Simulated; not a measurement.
# Lattice dynamics of TlBr (Pm-3m)

Aim: the vibrations of TlBr (Pm-3m), their spectra, and whether the structure is stable.

Program: an electronic-structure code. Level of theory: DFT PBE, scalar-relativistic, plane waves, PAW; PAW set soft_1. Results are calculated unless marked as measured.

### Step 1. The structure

The structure is cubic, space group Pm-3m (No. 221). Conventional cell: a = 3.980 Å, b = 3.980 Å, c = 3.980 Å, α = 90.00°, β = 90.00°, γ = 90.00°. Nearest to Tl lie 8 Br at 3.45 Å. Nearest to Br lie 8 Tl at 3.45 Å. Farther neighbours and most contacts between anions are not listed.

### Step 2. Relaxation

The cell and atoms are relaxed, since residual forces and stress would shift the frequencies.

input.yaml

```yaml
crystal:
  lattice:
    - [3.98, 0.0, 0.0]
    - [0.0, 3.98, 0.0]
    - [0.0, 0.0, 3.98]
  atoms:
    - { symbol: Tl, position: [0.0, 0.0, 0.0] }
    - { symbol: Br, position: [0.5, 0.5, 0.5] }
kpoints:
  mp_grid: { grid: [8, 8, 8] }
hamiltonian:
  xc: pbe
  pseudopotentials: { kind: paw, paw: { folder: soft_1 } }
scf:
  occupations: { method: gaussian, width: 0.02 }
output:
  forces: true
  stress: true
  eigenvalues: true
relax:
  adjacent_minimum: "off"
  f_tol: 0.005
  max_steps: 80
  cell: { stress_tol: 0.05 }
```

The run is started by

```sh
> dft run input.yaml --threads 4 --pin off --max-ram 10240MiB --backend cpu --events-out ev --progress --plain --runs-dir out
```

Numbers of over 12 decimals in the logs are rounded to 6 here.

Log:

```text
Engine: dft, aarch64-unknown-linux-gnu
Pseudopotentials: kind: paw
Pseudopotential: Tl, paw, valence charge 13, recommended cutoff 420 eV (normal), soft_1/Tl.paw
Pseudopotential: Br, paw, valence charge 7, recommended cutoff 420 eV (normal), soft_1/Br.paw
Functional definition: PBE
  parameter kappa = 0.804
  parameter beta = 0.066725
  exchange = pbe_x(kappa = kappa, mu = beta*pi^2/3)
  correlation = pbe_c(beta = beta)
Crystal: 2 atoms, lattice volume = 63.045 Å³
Basis set: ecut = 420 eV, 1237 PW (Γ), exchange–correlation on 54×54×54 points (8 copies of the dense FFT grid, shifted against one another)
Bands: 14, of which v1, the nominal top of the filled ones, is band 10 counted from 1 (9 counted from 0)
Symmetry: 48 space group operations
Space group: Pm-3m (ITA 221), of the structure as read, at distance tolerance 4.0e-5 Å
k-points: 35 of 512
Non-local potential: Tl, projectors of the file, l = 0: 2, l = 1: 2, l = 2: 2, l = 3: 1
Non-local potential: Br, projectors of the file, l = 0: 2, l = 1: 2, l = 2: 2
PAW form: soft (Blöchl's): semilocal exchange-correlation on the pseudo side does not see the compensation charge
PAW one-centre angular grid: Tl, 590 points (default); XC on 64 Gauss nodes
PAW one-centre angular grid: Br, 110 points (default); XC on 64 Gauss nodes
Initial density: superposition of atomic densities (chi_scale 0.1, normalization cell, long waves kept (reshape's long-wave potential 0.00 eV rms))
Initial wavefunctions: pseudopotential atomic-orbital guess
Functional: x = pbe(κ = 0.804, μ = 0.219515), c = pbe(β = 0.066725)
SCF iter   1: F=—  HF=-14231.578102 eV  |F-HF|=—  |Δ(HF+E_count)|=         —  Δρ=3.01e-2  dr2=1.08e0  ethr=3.10e-3  ⟨swp⟩=6.5  Hψ=2688  notcnv=0
preconditioner: auto → Resta (q_TF=auto, 2.253 Å⁻¹)  ε∞=3.4  [insulator: Δε(μ)=1.374 eV  Ē_g=13.530 eV  σ=0.020 eV  W_gap=1.00  n_scr=18 (ndim 8)  ℏωp=20.9 eV  f_vac=0.000  D(μ)=0.00/eV (n_scr^D=0)  ε∞_Penn≈3.4]
SCF iter   2: F=—  HF=-14231.212925 eV  |F-HF|=—  |Δ(HF+E_count)|=   3.65e-1  Δρ=9.27e-3  dr2=9.45e-2  ethr=3.10e-3  ⟨swp⟩=3.1  Hψ=1234  notcnv=0
SCF iter   3: F=—  HF=-14231.180866 eV  |F-HF|=—  |Δ(HF+E_count)|=   3.21e-2  Δρ=3.42e-3  dr2=7.38e-3  ethr=4.72e-4  ⟨swp⟩=2.7  Hψ=1021  notcnv=0
SCF iter   4: F=—  HF=-14231.179835 eV  |F-HF|=—  |Δ(HF+E_count)|=   1.03e-3  Δρ=4.42e-4  dr2=1.53e-4  ethr=3.69e-5  ⟨swp⟩=3.0  Hψ=1133  notcnv=0
SCF iter   5: F=—  HF=-14231.179956 eV  |F-HF|=—  |Δ(HF+E_count)|=   1.22e-4  Δρ=1.15e-4  dr2=5.53e-6  ethr=7.64e-7  ⟨swp⟩=2.0  Hψ=840  notcnv=0
SCF iter   6: F=—  HF=-14231.180003 eV  |F-HF|=—  |Δ(HF+E_count)|=   4.65e-5  Δρ=2.14e-5  dr2=2.69e-7  ethr=2.76e-8  ⟨swp⟩=2.0  Hψ=803  notcnv=0
SCF iter   7: F=-14231.180003 eV  HF=-14231.180003 eV  |F-HF|=6.59e-9  |Δ(HF+E_count)|=   4.72e-7  Δρ=3.80e-6  dr2=7.52e-9  ethr=5.00e-10  ⟨swp⟩=5.6  Hψ=2329  notcnv=0
SCF 1 converged in 7 iterations: F = -14231.180003 eV  dr2 = 7.52e-9
  greatest PAW one-centre occupation: 0.967 electrons in one spin orbital (limit 2), on the Tl atom at site 0 (counted from 0), in its partial waves of l = 2
relax step   1: F+E_penalty+E_count = -14231.18000306 eV  Δ(F+E_penalty+E_count) = +0.000e0 eV  max|allowed force component| = 4.733e-29 eV/Å  Δτ_max = 0.0000 Å  P = +1.229 GPa  Ω = 63.045 Å³  (7 SCF iters, dr2 threshold 1.00e-7 eV, accepted)
Crystal: 2 atoms, lattice volume = 64.971 Å³
Basis set: ecut = 420 eV, 1309 PW (Γ), exchange–correlation on 54×54×54 points (8 copies of the dense FFT grid, shifted against one another)
Initial density: handed on by an earlier stage of this run
Initial wavefunctions: those handed on with the density
iter 1 solved again at ethr=8.10e-6 eV; its pass at ethr=3.10e-3 eV (dr2=1.62e-3 eV) is discarded
SCF iter   1: F=—  HF=-14231.190789 eV  |F-HF|=—  |Δ(HF+E_count)|=         —  Δρ=8.96e-4  dr2=1.60e-3  ethr=8.10e-6  ⟨swp⟩=2.0  Hψ=3624  notcnv=0
preconditioner: auto → Resta (q_TF=auto, 2.242 Å⁻¹)  ε∞=3.5  [insulator: Δε(μ)=1.963 eV  Ē_g=12.947 eV  σ=0.020 eV  W_gap=1.00  n_scr=18 (ndim 8)  ℏωp=20.6 eV  f_vac=0.000  D(μ)=0.00/eV (n_scr^D=0)  ε∞_Penn≈3.5]
SCF iter   2: F=—  HF=-14231.190280 eV  |F-HF|=—  |Δ(HF+E_count)|=   5.09e-4  Δρ=4.31e-4  dr2=2.94e-4  ethr=8.01e-6  ⟨swp⟩=1.7  Hψ=538  notcnv=0
SCF iter   3: F=—  HF=-14231.190174 eV  |F-HF|=—  |Δ(HF+E_count)|=   1.06e-4  Δρ=1.49e-4  dr2=2.19e-5  ethr=1.47e-6  ⟨swp⟩=2.3  Hψ=614  notcnv=0
SCF iter   4: F=—  HF=-14231.190197 eV  |F-HF|=—  |Δ(HF+E_count)|=   2.34e-5  Δρ=2.56e-5  dr2=3.32e-7  ethr=1.09e-7  ⟨swp⟩=2.9  Hψ=857  notcnv=0
SCF iter   5: F=-14231.190197 eV  HF=-14231.190197 eV  |F-HF|=4.02e-8  |Δ(HF+E_count)|=   2.84e-7  Δρ=7.93e-6  dr2=3.58e-8  ethr=1.00e-9  ⟨swp⟩=5.2  Hψ=2368  notcnv=0
SCF 2 converged in 5 iterations: F = -14231.190197 eV  dr2 = 3.58e-8
relax step   2: F+E_penalty+E_count = -14231.19019723 eV  Δ(F+E_penalty+E_count) = -1.019e-2 eV  max|allowed force component| = 5.916e-31 eV/Å  Δτ_max = 0.0000 Å  P = +0.506 GPa  Ω = 64.971 Å³  energy of the carried Pulay correction = -1.087e-4 eV  (5 SCF iters, dr2 threshold 2.00e-7 eV, accepted)
Crystal: 2 atoms, lattice volume = 66.392 Å³
iter 1 solved again at ethr=3.93e-6 eV; its pass at ethr=3.10e-3 eV (dr2=7.87e-4 eV) is discarded
SCF iter   1: F=—  HF=-14231.192844 eV  |F-HF|=—  |Δ(HF+E_count)|=         —  Δρ=6.45e-4  dr2=8.57e-4  ethr=3.93e-6  ⟨swp⟩=2.0  Hψ=3577  notcnv=0
preconditioner: auto → Resta (q_TF=auto, 2.234 Å⁻¹)  ε∞=3.5  [insulator: Δε(μ)=2.011 eV  Ē_g=12.894 eV  σ=0.020 eV  W_gap=1.00  n_scr=18 (ndim 8)  ℏωp=20.4 eV  f_vac=0.000  D(μ)=0.00/eV (n_scr^D=0)  ε∞_Penn≈3.5]
SCF iter   2: F=—  HF=-14231.192574 eV  |F-HF|=—  |Δ(HF+E_count)|=   2.70e-4  Δρ=3.05e-4  dr2=1.51e-4  ethr=3.93e-6  ⟨swp⟩=2.0  Hψ=574  notcnv=0
SCF iter   3: F=—  HF=-14231.192545 eV  |F-HF|=—  |Δ(HF+E_count)|=   2.92e-5  Δρ=1.07e-4  dr2=1.22e-5  ethr=7.56e-7  ⟨swp⟩=2.3  Hψ=587  notcnv=0
SCF iter   4: F=-14231.192543 eV  HF=-14231.192543 eV  |F-HF|=1.34e-7  |Δ(HF+E_count)|=   2.18e-6  Δρ=1.86e-5  dr2=1.94e-7  ethr=1.00e-9  ⟨swp⟩=4.0  Hψ=2886  notcnv=0
SCF 3 converged in 4 iterations: F = -14231.192543 eV  dr2 = 1.94e-7
relax step   3: F+E_penalty+E_count = -14231.19254303 eV  Δ(F+E_penalty+E_count) = -2.346e-3 eV  max|allowed force component| = 1.643e-31 eV/Å  Δτ_max = 0.0000 Å  P = +0.050 GPa  Ω = 66.392 Å³  energy of the carried Pulay correction = -1.868e-4 eV  (4 SCF iters, dr2 threshold 2.00e-7 eV, accepted)
[...]
relax step   4: F+E_penalty+E_count = -14231.19256055 eV  Δ(F+E_penalty+E_count) = -1.752e-5 eV  max|allowed force component| = 2.449e-30 eV/Å  Δτ_max = 0.0000 Å  P = +0.002 GPa  Ω = 66.552 Å³  energy of the carried Pulay correction = -1.955e-4 eV  (4 SCF iters, dr2 threshold 6.28e-9 eV, accepted)
Basis set: ecut = 420 eV, 1309 PW (Γ), exchange–correlation on 60×60×60 points (8 copies of the dense FFT grid, shifted against one another)
Initial wavefunctions: pseudopotential atomic-orbital guess (no wavefunctions were taken with the density)
iter 1 solved again at ethr=4.13e-6 eV; its pass at ethr=3.10e-3 eV (dr2=8.25e-4 eV) is discarded
SCF iter   1: F=—  HF=-14231.192764 eV  |F-HF|=—  |Δ(HF+E_count)|=         —  Δρ=4.48e-5  dr2=2.77e-7  ethr=4.13e-6  ⟨swp⟩=2.1  Hψ=3912  notcnv=0
eigensolver tolerance schedule: the retry pair's looser diagonalisation over-reported the residual by 2983.22 of it (diagonalisation noise at an unbounded share of the residual, at the tolerance the schedule requests for it); recorded, not acted on — ethr = c·dr2/N_el stays at c = 1.0e-1
preconditioner: auto → Resta (q_TF=auto, 2.233 Å⁻¹)  ε∞=3.5  [insulator: Δε(μ)=1.999 eV  Ē_g=12.894 eV  σ=0.020 eV  W_gap=1.00  n_scr=18 (ndim 8)  ℏωp=20.4 eV  f_vac=0.001  D(μ)=0.00/eV (n_scr^D=0)  ε∞_Penn≈3.5]
SCF iter   2: F=—  HF=-14231.192767 eV  |F-HF|=—  |Δ(HF+E_count)|=   2.98e-6  Δρ=1.98e-5  dr2=4.41e-8  ethr=1.38e-9  ⟨swp⟩=3.2  Hψ=1057  notcnv=0
SCF iter   3: F=—  HF=-14231.192768 eV  |F-HF|=—  |Δ(HF+E_count)|=   2.68e-7  Δρ=9.79e-6  dr2=9.62e-9  ethr=2.20e-10  ⟨swp⟩=2.9  Hψ=850  notcnv=0
SCF iter   4: F=—  HF=-14231.192768 eV  |F-HF|=—  |Δ(HF+E_count)|=   8.38e-8  Δρ=3.77e-7  dr2=8.45e-11  ethr=4.81e-11  ⟨swp⟩=2.1  Hψ=838  notcnv=0
SCF iter   5: F=-14231.192768 eV  HF=-14231.192768 eV  |F-HF|=3.64e-12  |Δ(HF+E_count)|=  4.73e-11  Δρ=1.00e-7  dr2=6.74e-12  ethr=1.00e-12  ⟨swp⟩=5.1  Hψ=2039  notcnv=0
SCF 5 converged in 5 iterations: F = -14231.192768 eV  dr2 = 6.74e-12
relax step   5: F+E_penalty+E_count = -14231.19276768 eV  Δ(F+E_penalty+E_count) = -2.071e-4 eV  max|allowed force component| = 1.356e-30 eV/Å  Δτ_max = 0.0000 Å  P = +0.003 GPa  Ω = 66.552 Å³  stress off target by 3.31e-3 GPa  SCF on the basis re-selected at this cell (its energy is not comparable with the rows above)  (5 SCF iters)
basis re-selected at this cell: Δ(F+E_penalty+E_count) = -2.071e-4 eV, ΔP = +0.001 GPa vs the last step (what re-selecting the basis moved, of the pressure what is left beyond the Pulay correction that the steps carried, after the strain that the cell walked since its last selection, with what the two solves' SCF thresholds leave and, on support functions, any second-order correction that the steps lacked; it is no measure of the basis error at this ecutwfc). The dense FFT grid was sized anew with the basis: this SCF ran on 30×30×30 points, the steps before it on 27×27×27, so part of this shift can come from that change (see relax.cell in the input reference). [rest of the remark cut]
SCF converged after 5 iterations
Free energy (F): -14231.192768 eV
Harris-Foulkes:  -14231.192768 eV  (|F-HF|=3.64e-12)
Internal energy: -14231.192768 eV  (E = F + TS)
E sigma→0 (E₀):  -14231.192768 eV
Fermi energy:    5.531553 eV
--- Per-component energies (eV) ---
  E_band       = -50.856776
  E_kinetic    = 395.866848
  E_local      = -1172.459909  (includes V_loc(G=0)·N_el)
  E_nonlocal   = 367.427896
  E_hartree    = 416.682591
  E_xc         = -383.420944
  E_vxc        = -232.334344  (∫ρ·V_xc dr)
  E_paw        = -12497.074214  (= ΣΔE_a)
  E_vpaw       = -242.722481  (= ΣTr[D̂ρ^β])
  E_aug_tail   = -0.000043  (compensation charges beyond the density's cutoff)
  E_ewald      = -1358.214993
  E_smearing   = -0.000000  (= −TS)
  E_closure    = -0.000000  (closes the sum)
  Σ components = -14231.192768   (vs F -14231.192768, Δ=0.00e0)
--- Forces (eV/Å), atoms counted from 1 ---
  atom   1  Tl    -0.00000000     0.00000000    -0.00000000
  atom   2  Br    -0.00000000    -0.00000000    -0.00000000
  max |Σ_I F_I| component: 2.55e-30 eV/Å
--- Stress (GPa, compression-positive) ---
        0.003314       0.000000      -0.000000
        0.000000       0.003314      -0.000000
       -0.000000      -0.000000       0.003314
  P = ⅓ Tr σ = 0.0033 GPa (0.033 kbar)
--- Band table (eV; the first three rows and the last of 35) ---
  k-point 0: bands = [... 6 lower, 0.0108, 3.4595, 3.4595, 3.4595, 11.5824, 11.5824, 11.5824, 11.6894]
  k-point 1: bands = [... 6 lower, -0.0913, 3.5190, 3.5190, 3.5213, 10.2323, 11.3956, 11.3956, 11.7885]
  k-point 2: bands = [... 6 lower, -0.3400, 3.6696, 3.6696, 3.7593, 8.5964, 10.9445, 10.9445, 12.0741]
  k-point 34: bands = [... 6 lower, 1.7583, 2.8744, 2.8744, 2.8744, 6.8895, 6.8895, 6.8895, 17.0360]
--- Relaxed structure (4 steps of the walk, 4 accepted, 1 SCFs on fresh bases) ---
  F+E_penalty+E_count = -14231.19276768 eV   max|allowed force component| = 1.356e-30 eV/Å   (the final SCF, on the basis selected at the relaxed cell)
  cell:  # Å, volume = 66.5524 Å³
    - [4.052483, 0, 0]
    - [0, 4.052483, 0.0]
    - [0, 0.0, 4.052483]
  atoms:
    - { symbol: Tl, position: [0, 0, 0.0] }
    - { symbol: Br, position: [0.5, 0.5, 0.5] }
```

It took 3 s on 4 threads of Arm Neoverse V1, shared host; peak memory 0.35 GiB; 11 s of CPU time.

Step by step:

```csv
step,energy less that of the first step (eV),largest force component (eV/Å),pressure (GPa),volume (Å³)
1,0.0000,0.0000,1.23,63.04
2,-0.0102,0.0000,0.51,64.97
3,-0.0125,0.0000,0.05,66.39
4,-0.0126,0.0000,0.00,66.55
5*,-0.0128,0.0000,0.00,66.55
```

Relaxation steps marked * repeat the geometry before them on a plane-wave basis chosen anew for their cell, so energy and pressure can jump there.

Forces are held to the 48 operations that the run works with; a distortion that breaks them can't arise in this run.

```csv
"conventional cell, symmetrised",before,after,change
a (Å),3.980,4.052,+1.8 %
b (Å),3.980,4.052,+1.8 %
c (Å),3.980,4.052,+1.8 %
volume (Å³/atom),31.52,33.28,+5.6 %
```

The relaxed structure:

```xyz
2
Lattice="4.0525 0.0000 0.0000 0.0000 4.0525 0.0000 0.0000 0.0000 4.0525" Properties=species:S:1:pos:R:3 pbc="T T T"
Tl    0.0000    0.0000    0.0000
Br    2.0262    2.0262    2.0262
```

Numbers from this step:

```
pressure           : 0.003314 GPa
gap on the k-mesh  : 1.999 eV
volume per atom    : 33.28 Å³
direct gap on mesh : 1.999 eV
```

In this step the volume went from 31.52 to 33.28 Å³/atom.

### Step 3. Tight relaxation, k-mesh 8×8×8

Phonons need a cell at rest on their own settings, so the relaxation is repeated with tight tolerances on forces and stress, using the mesh and the filling of the phonon run that follows.

input.yaml, the sections that differ from step 2:

```yaml
crystal:
  lattice:
    - [4.0524832478, 0.0, 0.0]
    - [0.0, 4.0524832478, 0.0]
    - [0.0, 0.0, 4.0524832478]
  atoms:
    - { symbol: Tl, position: [0.0, 0.0, 0.0] }
    - { symbol: Br, position: [0.5, 0.5, 0.5] }
scf:
  occupations: { method: fixed }
relax:
  adjacent_minimum: "off"
  f_tol: 0.001
  max_steps: 60
  cell: { stress_tol: 0.01 }
# kpoints, hamiltonian, output: as in step 2
```

Log:

```text
[...]
Crystal: 2 atoms, lattice volume = 66.552 Å³
Basis set: ecut = 420 eV, 1309 PW (Γ), exchange–correlation on 60×60×60 points (8 copies of the dense FFT grid, shifted against one another)
Bands: 14, of which v1, the nominal top of the filled ones, is band 10 counted from 1 (9 counted from 0)
Symmetry: 48 space group operations
[...]
k-points: 35 of 512
[...]
k-point 34: bands = [... 6 lower, 1.7583, 2.8744, 2.8744, 2.8744, 6.8895, 6.8895, 6.8895, 17.0360]
--- Relaxed structure (1 steps of the walk, 1 accepted, 1 SCFs on fresh bases) ---
[...]
cell:  # Å, volume = 66.5524 Å³
    - [4.0524832478, 0.0, 0.0]
    - [0.0, 4.0524832478, 0.0]
    - [0.0, 0.0, 4.0524832478]
  atoms:
    - { symbol: Tl, position: [0.0, 0.0, 0.0] }
    - { symbol: Br, position: [0.5, 0.5, 0.5] }
[key lines of the parts left out:]
SCF converged after 9 iterations
Free energy (F): -14231.192768 eV
Fermi energy:    4.531863 eV
P = ⅓ Tr σ = 0.0033 GPa (0.033 kbar)
```

It took 1.5 s on 4 threads; peak memory 0.35 GiB.

Little changed from the start: no atom moved by 0.005 Å and no cell edge by 0.1 %.

This step gave:

```yaml
pressure: 0.003315 GPa
```

The forces vanish by symmetry and the pressure is 0.003 GPa, within the tolerances set. The cell now holds 33.28 Å³/atom.

### Step 4. A first phonon run

The phonons are first tried on the mesh that the gap suggested.

input.yaml, the sections that differ from step 3:

```yaml
output:
  eigenvalues: true
phonons:
  method: dfpt
  dielectric: true
  rigid_motions: translations
# crystal, kpoints, hamiltonian, scf: as in step 3
# relax: removed
```

Log:

```text
[...]
Crystal: 2 atoms, lattice volume = 66.552 Å³
Basis set: ecut = 420 eV, 1309 PW (Γ), exchange–correlation on 60×60×60 points (8 copies of the dense FFT grid, shifted against one another)
Bands: 14, of which v1, the nominal top of the filled ones, is band 10 counted from 1 (9 counted from 0)
Symmetry: 48 space group operations
k-points: 75 of 512 (irreducible under 8 space group operations, time reversal used)
[...]
optical modes at Γ + LO–TO along q̂ = [1.0000, 0.0000, 0.0000]:
      ω (cm⁻¹)  modes    IR ((D/Å)²/amu)
[...]
optical modes at Γ + LO–TO along q̂ = [0.0000, 1.0000, 0.0000]:
      ω (cm⁻¹)  modes    IR ((D/Å)²/amu)
         17.58      2             3.3943
         99.31      1             1.6971
  optical modes at Γ + LO–TO along q̂ = [0.0000, 0.0000, 1.0000]:
      ω (cm⁻¹)  modes    IR ((D/Å)²/amu)
         17.58      2             3.3943
         99.31      1             1.6971
[key lines of the parts left out:]
SCF converged after 9 iterations
Free energy (F): -14231.192768 eV
Fermi energy:    4.531863 eV
```

Wall time 13 s (4 threads); peak memory 0.56 GiB.

This step gave:

| Property | Result |
| --- | --- |
| sum-rule residual before enforcement | 4.89e-5 eV/Å² |
| miss of the charge sum rule | 0.003553 e |
| estimated error of the dielectric tensor | 0.01796 |
| estimated error of the Born charges | 0.01602 e |
| point group | m-3m |
| highest optical mode at the zone centre (no LO-TO term) | 17.58 cm⁻¹ |
| lowest optical zone-centre mode | 17.58 cm⁻¹ |
| mean high-frequency dielectric constant | 5.693 |
| largest Born charge (third of the trace) | 2.056 e |
| mean static dielectric constant | 181.6 |
| top of the zone-centre spectrum with the field | 99.31 cm⁻¹ |

The highest optical mode at Γ without the field comes at 17.6 cm⁻¹, but the log warns of the mesh: “the force constants stand on the 8×8×8 k-mesh, whose period is 13.28 times the interband length at k = (0.0000, 0.0000, -0.5000), direct gap 1.999 eV, under 14: take them and everything formed from them as unconverged”.

### Step 5. Tight relaxation, k-mesh 12×12×12

The k mesh is raised to 12×12×12 since a zone-centre run on the first mesh warned that it was too coarse for the force constants, and the cell is relaxed again on it.

input.yaml, the sections that differ from step 4:

```yaml
kpoints:
  mp_grid: { grid: [12, 12, 12] }
output:
  forces: true
  stress: true
  eigenvalues: true
relax:
  adjacent_minimum: "off"
  f_tol: 0.001
  max_steps: 60
  cell: { stress_tol: 0.01 }
# crystal, hamiltonian, scf: as in step 4
# phonons: removed
```

Log:

```text
[...]
Crystal: 2 atoms, lattice volume = 66.552 Å³
Basis set: ecut = 420 eV, 1309 PW (Γ), exchange–correlation on 60×60×60 points (8 copies of the dense FFT grid, shifted against one another)
Bands: 14, of which v1, the nominal top of the filled ones, is band 10 counted from 1 (9 counted from 0)
Symmetry: 48 space group operations
[...]
k-points: 84 of 1728
[...]
k-point 83: bands = [... 6 lower, 1.7583, 2.8744, 2.8744, 2.8744, 6.8895, 6.8895, 6.8895, 17.0359]
--- Relaxed structure (1 steps of the walk, 1 accepted, 1 SCFs on fresh bases) ---
[...]
cell:  # Å, volume = 66.5524 Å³
    - [4.0524832478, 0.0, 0.0]
    - [0.0, 4.0524832478, 0.0]
    - [0.0, 0.0, 4.0524832478]
  atoms:
    - { symbol: Tl, position: [0.0, 0.0, 0.0] }
    - { symbol: Br, position: [0.5, 0.5, 0.5] }
[key lines of the parts left out:]
SCF converged after 9 iterations
Free energy (F): -14231.192798 eV
Fermi energy:    4.531813 eV
P = ⅓ Tr σ = 0.0027 GPa (0.027 kbar)
```

Elapsed: 3.1 s, on 4 threads; peak memory 0.4 GiB; 12 s of CPU time.

Little changed from the start: no atom moved by 0.005 Å and no cell edge by 0.1 %.

Numbers from this step:

```
pressure : 0.002716 GPa
```

The forces vanish by symmetry and the pressure is 0.003 GPa, within the tolerances set. The cell now holds 33.28 Å³/atom.

(Continued in part 2 of 3.)

[Logs are printed without paths, hosts, clocks, repeated set-up lines and the standing remarks that a program may print on its own settings, such as how far it seeks lower states.]

[Hosts, paths, dates, database ids (printed as entryN), source tags and the programs' standing remarks are cut or masked in the printed files.]
